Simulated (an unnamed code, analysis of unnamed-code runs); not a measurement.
# In_Mg under the (010) surface of MgH2: energy against depth, part 3 of 3

How does the energy of In_Mg change with depth under the (010) face of MgH2? Model: a cell of 96 host atoms with 1 Mg taken out and 1 In put in, a symmetric slab with vacuum.

unnamed code; plane-wave PAW DFT, PBE; a slab with vacuum, neutral defects.

So far. Step 2 (The clean slab): On a dense mesh the slab's energy differs by under 1 meV an atom, so the sampling is kept; the layers are compared at one sampling, where most of this error should cancel, which was not tested. Step 3 (Does the supercell reconstruct?): Atoms end at most 0.01 Å from the small cell's positions, so the small cell's structure is at least a local minimum.

**5. Energies and states**

Level of this step: plane-wave PAW DFT, PBE, periodic cell with vacuum; single point of a neutral defect in a slab on the structure relaxed with PBE (unnamed code).

Single points on the relaxed structures give the energies, all at one sampling, and show where the defect's states lie.

layer1_M1.point.pbe/input.yaml

```yaml
crystal:
  lattice:
    - [8.958144, 0.0, 0.0]
    - [0.0, 10.785244, 0.0]
    - [0.0, 0.0, 22.0]
  atoms:
    - { symbol: Mg, position: [0.27364561, 0.41294626, 0.33157835] }
    - { symbol: Mg, position: [0.5043341, 0.33113325, 0.44397172] }
[... 3 atom lines left out ...]
    - { symbol: In, position: [0.51478864, 0.33138722, 0.68731384] }
[... 10 atom lines left out ...]
    - { symbol: H, position: [0.35392776, 0.44404081, 0.63493534] }
[... 5 atom lines left out ...]
    - { symbol: H, position: [0.39239554, 0.17751118, 0.63682355] }
[... 42 atom lines left out ...]
    - { symbol: H, position: [0.6089163, 0.31067319, 0.60132133] }
[... 1 atom line left out ...]
    - { symbol: H, position: [0.63519084, 0.46955397, 0.71061521] }
[... 1 atom line left out ...]
    - { symbol: H, position: [0.6666091, 0.21349953, 0.71277064] }
[... 25 atom lines left out ...]
    - { symbol: H, position: [0.63723928, 0.55860421, 0.59134948] }
basis:
  ecutwfc: 420
  xc_grid: 2
hamiltonian:
  xc: pbe
kpoints:
  mp_grid: { grid: [2, 2, 1] }
magnetization:
  spin_polarized: true
  initial_magnetization: 1
  spin_locking: { lock_magnetization: hard }
scf:
  occupations: { method: fermi_dirac, width: 0.01 }
  max_iter: 100
output:
  forces: true
  eigenvalues: true
  eigenstates: { localisation: true }
  populations: true
  write_density: true
  write_potential: true
  volumetric_format: npy
checkpoint:
  write: "../layer1_M1.point.pbe.run"
  compress: false
  write_wavefunctions: false
  write_every: 100000
```

Command:

```bash
$ dft run input.yaml --threads 4 --pin off --max-ram 18841MiB --backend cpu --events-out ev --progress --plain --runs-dir out
```

Numbers of over 12 decimals in the logs are rounded to 6 here.

The log of the run:

```text
[...]
Crystal: 96 atoms, lattice volume = 2125.547 Å³
Basis set: ecut = 420 eV, 41501 PW (Γ), exchange–correlation on 120×150×300 points (8 copies of the dense FFT grid, shifted against one another)
Bands: 290, of which v1, the nominal top of the filled ones, is band 194 counted from 1 (193 counted from 0)
Symmetry: 1 space group operations
[...]
k-points: 4
[...]
Starting moments: Σ|m| = 1 μB on 96 of 96 sites
[...]
SCF iter   1: F=—  HF=-66283.372762 eV  |F-HF|=—  |Δ(HF+E_count)|=         —  Δρ=2.88e-2 (↑2.85e-2 ↓2.88e-2)  dr2=6.94e1  dr2_m=5.65e-2  M=1.000 μB ∫|m|=1.068 μB  β_m=0.30  ethr=3.10e-3  ⟨swp⟩=8.5  Hψ=12223  notcnv=0  defer=328
[...]
SCF iter   9: F=-66259.822543 eV  HF=-66259.822543 eV  |F-HF|=4.80e-10  |Δ(HF+E_count)|=   7.65e-7  Δρ=5.44e-7 (↑5.44e-7 ↓5.25e-7)  dr2=4.57e-8  dr2_m=2.27e-10  M=1.000 μB ∫|m|=1.084 μB  ethr=2.58e-11  ⟨swp⟩=25.0  Hψ=21237  notcnv=0
SCF 1 converged in 9 iterations: F = -66259.822543 eV  dr2 = 4.57e-8
[...]
WARN: The output density's exchange-correlation potential varies sharply where the density is thin. Do not read a vacuum level from v_tot or v_xc, or from such a field of the output density. [...]
SCF converged after 9 iterations
Stability checked in part: among states of this total moment the steps that led to this state did not find it unstable. No probe was made; neither looks for a lower state of another moment (fixed_total_moment; see scf.lower_state_search)
Magnetization: 1.0000 μB (194.0000 up, 193.0000 down)
Absolute magnetization: 1.0744 μB (∫|ρ↑−ρ↓|, with the PAW one-centre terms)
[...]
Per-site moments (μB) at R_I (Å): [(3.899608312904655e-5, 0.758532), (0.00032054, 0.783935), (9.970482479637925e-5, 0.781616), [... 93 left out ...]
Free energy (F): -66259.822543 eV
[...]
Internal energy: -66259.822543 eV  (E = F + TS)
E sigma→0 (E₀):  -66259.822543 eV
Fermi energy:    -0.003269 (↑ 0.512153, ↓ -0.763564) eV
[...]
--- Forces (eV/Å), atoms counted from 1 ---
  atom   1  Mg     0.00107332     0.00127192     0.00368337
  atom   2  Mg     0.00072487    -0.00036512     0.00358193
  [... 3 atoms left out ...]
  atom   6  In     0.01923341     0.01449526    -0.00547995
  [... 1 atom left out ...]
  atom   8  Mg     0.00126165     0.00010324     0.00403882
  [... 8 atoms left out ...]
  atom  17  H      0.00228280     0.00119293     0.00640567
  [... 5 atoms left out ...]
  atom  23  H     -0.00216256     0.00100225    -0.00178788
  [... 29 atoms left out ...]
  atom  53  Mg     0.00093779     0.00512284     0.00440152
  [... 11 atoms left out ...]
  atom  65  H      0.00012073     0.00328360    -0.00371335
  atom  66  H     -0.01035608    -0.00231916     0.00469284
  [... 1 atom left out ...]
  atom  68  H     -0.00441410    -0.00794917    -0.00258379
  [... 1 atom left out ...]
  atom  70  H     -0.00836823    -0.00038481    -0.00088869
  [... 25 atoms left out ...]
  atom  96  H     -0.00571331     0.00131011    -0.00196403
  max |Σ_I F_I| component: 1.21e-4 eV/Å
--- Band table (eV; the first three rows and the last of 8) ---
[...]
[... further k-points left out ...]
--- Löwdin populations: 96 sites ---
  site symbol       q [e]    m [muB]
     0     Mg      8.5701     0.0001
     1     Mg      8.5609     0.0015
  [... 3 atoms left out ...]
     5     In     12.9072     0.5785
  [... 1 atom left out ...]
     7     Mg      8.5423     0.0070
  [... 8 atoms left out ...]
    16      H      1.4917     0.0527
  [... 5 atoms left out ...]
    22      H      1.5235     0.0352
  [... 29 atoms left out ...]
    52     Mg      8.5504     0.0026
  [... 11 atoms left out ...]
    64      H      1.6748     0.0080
    65      H      1.4793    -0.0061
  [... 1 atom left out ...]
    67      H      1.3399     0.0713
  [... 1 atom left out ...]
    69      H      1.3516     0.0597
  [... 25 atoms left out ...]
    95      H      1.6881     0.0044
  spilling = 0.006721 (of n_electrons = 387.000000)
```

Wall time 3.4 min (4 threads of Arm Neoverse V1, shared host); peak memory 10 GiB; 13 min of CPU time.

In the SCF lines HF is the Harris–Foulkes energy and dr2 the Hartree energy of the density residual, in eV; the loop may stop once dr2 is under the threshold and the program's other checks hold. Hψ counts applications of the Hamiltonian.

From eigenstates.tsv, first k-point; energies on the run's zero. The participation number counts the atoms that a state is spread over, of 96; bands count from 0.

| spin | band | energy (eV) | occupation | participation | largest share on | share |
| --- | --- | --- | --- | --- | --- | --- |
| down | 187 | -2.424 | 1.00 | 15.2 | H92 | 0.12 |
| down | 188 | -2.381 | 1.00 | 33.6 | H11 | 0.07 |
| down | 189 | -2.374 | 1.00 | 13.9 | H35 | 0.12 |
| down | 190 | -2.350 | 1.00 | 40.1 | H88 | 0.04 |
| down | 191 | -1.785 | 1.00 | 31.6 | H85 | 0.05 |
| down | 192 | -1.713 | 1.00 | 35.7 | H20 | 0.06 |
| down | 193 | 0.186 | 0.00 | 7.6 | In6 | 0.31 |
| down | 194 | 1.225 | 0.00 | 50.0 | Mg1 | 0.03 |
| down | 195 | 1.531 | 0.00 | 45.6 | Mg7 | 0.05 |
| down | 196 | 1.891 | 0.00 | 75.7 | H42 | 0.02 |
| down | 197 | 2.082 | 0.00 | 54.0 | In6 | 0.07 |
| up | 188 | -2.391 | 1.00 | 34.1 | H82 | 0.06 |
| up | 189 | -2.375 | 1.00 | 12.9 | H35 | 0.11 |
| up | 190 | -2.364 | 1.00 | 38.0 | H64 | 0.05 |
| up | 191 | -1.817 | 1.00 | 26.0 | H20 | 0.08 |
| up | 192 | -1.735 | 1.00 | 28.9 | H59 | 0.06 |
| up | 193 | -0.365 | 1.00 | 6.4 | In6 | 0.35 |
| up | 194 | 1.216 | 0.00 | 51.1 | Mg1 | 0.03 |
| up | 195 | 1.506 | 0.00 | 45.6 | Mg7 | 0.05 |
| up | 196 | 1.856 | 0.00 | 76.3 | In6 | 0.04 |
| up | 197 | 1.987 | 0.00 | 43.6 | In6 | 0.09 |
| up | 198 | 2.088 | 0.00 | 63.1 | Mg79 | 0.05 |

Under PBE, periodic cell with vacuum at the first k-point of a 2×2×1 Γ-centred mesh, the highest filled state is spin up, spread over 6 of 96 atoms, and the lowest empty one, 0.55 eV above it, is spin down, spread over 8 of 96 atoms.

Löwdin populations of the atoms near the centre, and their excess over far atoms of the same element, which can also hold differences between inequivalent host sites (the log counts sites from 0):

| atom | distance from the centre (Å) | electrons | excess |
| --- | --- | --- | --- |
| In6 | 0.44 | 12.907 | - |
| H66 | 1.67 | 1.479 | -0.197 |
| H68 | 1.98 | 1.340 | -0.336 |
| H17 | 2.04 | 1.492 | -0.185 |
| H70 | 2.09 | 1.352 | -0.325 |
| H23 | 2.20 | 1.523 | -0.153 |
| Mg8 | 3.01 | 8.542 | -0.024 |
| H96 | 3.09 | 1.688 | 0.012 |

The largest moments in the atoms' spheres: H68 0.06, In6 0.05, H70 0.05, H17 0.04, H23 0.03, H65 0.01 μB.

Spin density in the ca plane at fractional y = 0.337, through the centre, with atoms of Mg and In and H within 0.45 Å of it.

Values in e/Å³, 13 rows by 16 columns, each cell a mean:
```
 0.000  0.000  0.000  0.000  0.000  0.000  0.000  0.001  0.001  0.000  0.000  0.000  0.000  0.000  0.000  0.000
 0.000  0.000  0.000  0.000  0.000  0.000  0.000  0.001  0.000  0.001  0.001  0.000  0.000  0.000  0.000  0.000
 0.000  0.000  0.000  0.000  0.000  0.000  0.000  0.000  0.000  0.002  0.001  0.000  0.000  0.000  0.000  0.000
 0.000  0.000  0.000  0.000  0.000  0.000 -0.001 -0.001  0.000  0.001  0.001  0.000  0.000  0.000  0.000  0.000
 0.000  0.000  0.000  0.000  0.000  0.000 -0.001 -0.001 -0.001 -0.001  0.001  0.000  0.000  0.000  0.000  0.000
 0.000  0.000  0.000  0.000  0.000  0.000 -0.001  0.000 -0.001  0.000  0.023  0.003  0.000  0.000  0.000  0.000
 0.000  0.000  0.000  0.000  0.000  0.001  0.000  0.000  0.009 -0.004  0.054  0.008  0.001  0.000  0.000  0.000
 0.000  0.000  0.000  0.000  0.001  0.002  0.000  0.000  0.022  0.075  0.052  0.007  0.001  0.000  0.000  0.000
 0.000  0.000  0.000  0.000  0.001  0.001  0.000  0.001  0.005  0.030  0.019  0.003  0.000  0.000  0.000  0.000
 0.000  0.000  0.000  0.000  0.000  0.000  0.000  0.002  0.000  0.004  0.004  0.001  0.000  0.000  0.000  0.000
 0.000  0.000  0.000  0.000  0.000  0.000  0.001  0.001  0.000  0.000  0.000  0.000  0.000  0.000  0.000  0.000
 0.000  0.000  0.000  0.000  0.000  0.000  0.002  0.002  0.000  0.000  0.000  0.000  0.000  0.000  0.000  0.000
 0.000  0.000  0.000  0.000  0.000  0.000  0.001  0.001  0.000  0.000  0.000  0.000  0.000  0.000  0.000  0.000
```
Columns run along c (16.0 Å, from fractional 0.27 to 1.00 of the cell), rows up along a (9.0 Å). Atoms in or near the plane, at fractional coordinates: Mg at (0.44, 0.50), In at (0.69, 0.51), H at (0.36, 0.10), H at (0.59, 0.12), H at (0.52, 0.39), Mg at (0.44, 0.00), Mg at (0.67, 0.02), H at (0.36, 0.60), H at (0.60, 0.61), H at (0.52, 0.88).

Electrostatic potential energy in the ca plane at fractional y = 0.337, through the centre, with atoms of Mg and In and H within 0.45 Å of it. With pseudopotentials it is smooth inside the atoms' cores, unlike the true potential.

Ten even steps from '0' (-37 eV) to '9' (4 eV), each cell a mean:
```
99999998720027899999986202689999999999999999
99999999864468889999988666889999999999999999
99998899987788757999999888899999999999999999
99887889999999878888999999999999999999999999
98876789999999988778999999999999999999999999
98866789999999987667899999999999999999999999
99877789999999987678899999999999999999999999
99888889999999988788899999999999999999999999
99998768988889999887589876789999999999999999
99999638875578999997478621258999999999999999
99999888740037899999887300027999999999999999
99999998710016899999997200016899999999999999
99999998730027899999997300037999999999999999
99999999864368878999998732368999999999999999
99998899988788747999999887889999999999999999
99887889999999878888999999999999999999999999
98876789999999988778999999999999999999999999
98866789999999987678999999999999999999999999
99877789999999987778999999999999999999999999
99888889999999998888899999999999999999999999
99998768988889999885788778899999999999999999
99999538875578999986787424799999999999999999
99999888730037899999874000589999999999999999
99999998610017899999973000589999999999999999
```
Columns run along c (16.0 Å, from fractional 0.27 to 1.00 of the cell; values clipped at the 3rd and 97th percentile), rows up along a (9.0 Å). Atoms in or near the plane, at fractional coordinates: Mg at (0.44, 0.50), In at (0.69, 0.51), H at (0.36, 0.10), H at (0.59, 0.12), H at (0.52, 0.39), Mg at (0.44, 0.00), Mg at (0.67, 0.02), H at (0.36, 0.60), H at (0.60, 0.61), H at (0.52, 0.88).

Valence density in the ca plane at fractional y = 0.337, through the centre, with atoms of Mg and In and H within 0.45 Å of it. It is the smooth field of the valence electrons, not physical close to the nuclei.

Values in e/Å³, 13 rows by 16 columns, each cell a mean:
```
 0  0  0  3  3  0  0  0  1  1  0  0  0  0  0  0
 0  0  0  0  0  1  0  0  0  0  0  0  0  0  0  0
 0  0  0  0  0  0  0  0  0  0  0  0  0  0  0  0
 0  0  0  0  0  0  0  0  0  0  0  0  0  0  0  0
 0  0  0  0  0  0  0  0  0  0  0  0  0  0  0  0
 0  0  0  2  2  0  0  0  1  4  0  0  0  0  0  0
 0  0  0  6  7  0  0  0  2  6  0  0  0  0  0  0
 0  0  0  0  0  1  0  0  0  1  0  0  0  0  0  0
 0  0  0  0  0  0  0  0  0  0  0  0  0  0  0  0
 0  0  0  0  0  0  0  0  0  0  0  0  0  0  0  0
 0  0  0  0  0  0  0  0  0  0  0  0  0  0  0  0
 0  0  1  0  0  0  0  1  1  0  0  0  0  0  0  0
 0  0  0  6  6  0  0  0 10  4  0  0  0  0  0  0
```
Columns run along c (16.0 Å, from fractional 0.27 to 1.00 of the cell), rows up along a (9.0 Å). Atoms in or near the plane, at fractional coordinates: Mg at (0.44, 0.50), In at (0.69, 0.51), H at (0.36, 0.10), H at (0.59, 0.12), H at (0.52, 0.39), Mg at (0.44, 0.00), Mg at (0.67, 0.02), H at (0.36, 0.60), H at (0.60, 0.61), H at (0.52, 0.88).

Against the clean slab and Mg (hcp) and In (body-centred tetragonal):

| layer | depth (Å) | total moment (μB) | formation energy (eV) | against the deepest layer (eV) |
| --- | --- | --- | --- | --- |
| 1 | 0.88 | 1 | 2.06 | -0.73 |
| 2 | 3.33 | 1 | 2.79 | 0.00 |

**6. Summary of results**

```json
{
 "highest less deepest of the layers obtained (PBE)": "-0.73 eV",
 "layer of the lowest energy (PBE), structures unlike": "1"
}
```

**Reading.** Under PBE In_Mg is 0.73 eV lower in layer 1 than in layer 2, 3.3 Å down. But host atoms moved by over 1.2 Å in layer 2 at 1 μB (1.2 Å): the surface or the defect's shell rebuilt itself there, so the layers are not compared like for like and these differences are no segregation energies. The clean slab's gap at this sampling is 2.97 eV. Limits: neutral states alone; one site a layer, which need not be the same crystallographic site in every layer, at most four layers; one defect on one side of the slab, 9.0 Å from its images and with no dipole correction; the deepest layer of so thin a slab is not yet bulk, and the thickness was not varied; the in-plane lattice is the database's, not relaxed here; no adsorbates, no temperature.

[Logs are printed without paths, hosts, clocks, repeated set-up lines and the standing remarks that a program may print on its own settings, such as how far it seeks lower states.]

[Hosts, paths, dates, database ids (printed as entryN), source tags and the programs' standing remarks are cut or masked in the printed files.]

[Maps of the electrostatic potential energy from the unnamed code leave out the sawtooth potential of an applied field or a dipole correction, so their vacuum need not be flat.]
